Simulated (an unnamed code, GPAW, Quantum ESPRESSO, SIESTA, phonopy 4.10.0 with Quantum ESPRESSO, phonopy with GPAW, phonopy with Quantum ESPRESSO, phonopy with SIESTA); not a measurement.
The system is TlCl, space group Pm-3m.

```
Tl Cl
1.0
     3.68440    0.00000    0.00000
     0.00000    3.68440    0.00000
     0.00000    0.00000    3.68440
Tl Cl
1 1
Direct
  0.00000 0.00000 0.00000
  0.50000 0.50000 0.50000
```

Computed with phonopy 4.10.0 with Quantum ESPRESSO 7.5: DFT LDA, scalar-relativistic, plane waves, JTH PAW pseudopotentials. Settings: X LDA, P JTH PAW, cutoff 40 Ry, smearing width 0.002 Ry, 6×6×6 k-mesh, own relaxed cell on, 1×1×1 supercell, displacement 0.02 Å, n displaced cells 2.

No LO-TO term; unit eigenvectors of the mass-weighted matrix.

The database entry behind the starting cell differs from later determinations by our own check (0.1 to 0.3 % short, probably kX units), so it need not match the best structure at ambient conditions.

Q: Predict the vibrational modes at Γ.

2 atoms give 6 modes, of which three are translations at zero and 3 are optical. In the optical mode the centre of mass rests, so Cl takes the share M(Tl)/(M(Cl) + M(Tl)) = 85 % of the kinetic energy. The highest mode in this list at Γ lies at 66.3 cm⁻¹.

Modes at Γ, with each element's share of the kinetic energy:

```csv
mode,frequency (cm⁻¹),symmetry,Tl %,Cl %
1,0.0,T1u,85,15
2,0.0,T1u,85,15
3,0.0,T1u,85,15
4,66.3,T1u,15,85
5,66.3,T1u,15,85
6,66.3,T1u,15,85
```

Displacements in mode 6 (66.3 cm⁻¹), the largest set to 1:
```
Tl1  0.00  0.00 -0.17
Cl2  0.00  0.00  1.00
```

Run time: 11 s on 4 threads of Arm Neoverse V1, shared host (Quantum ESPRESSO, forces on displaced supercells, LDA, TlCl, 2 atoms, k-mesh 6×6×6, supercell 1×1×1).

[Host names and launcher messages were left out of these logs when they were recorded.]

[Logs are printed without paths, hosts, clocks, repeated set-up lines and the standing remarks that a program may print on its own settings, such as how far it seeks lower states.]

[Hosts, paths, dates, database ids (printed as entryN), source tags and the programs' standing remarks are cut or masked in the printed files.]
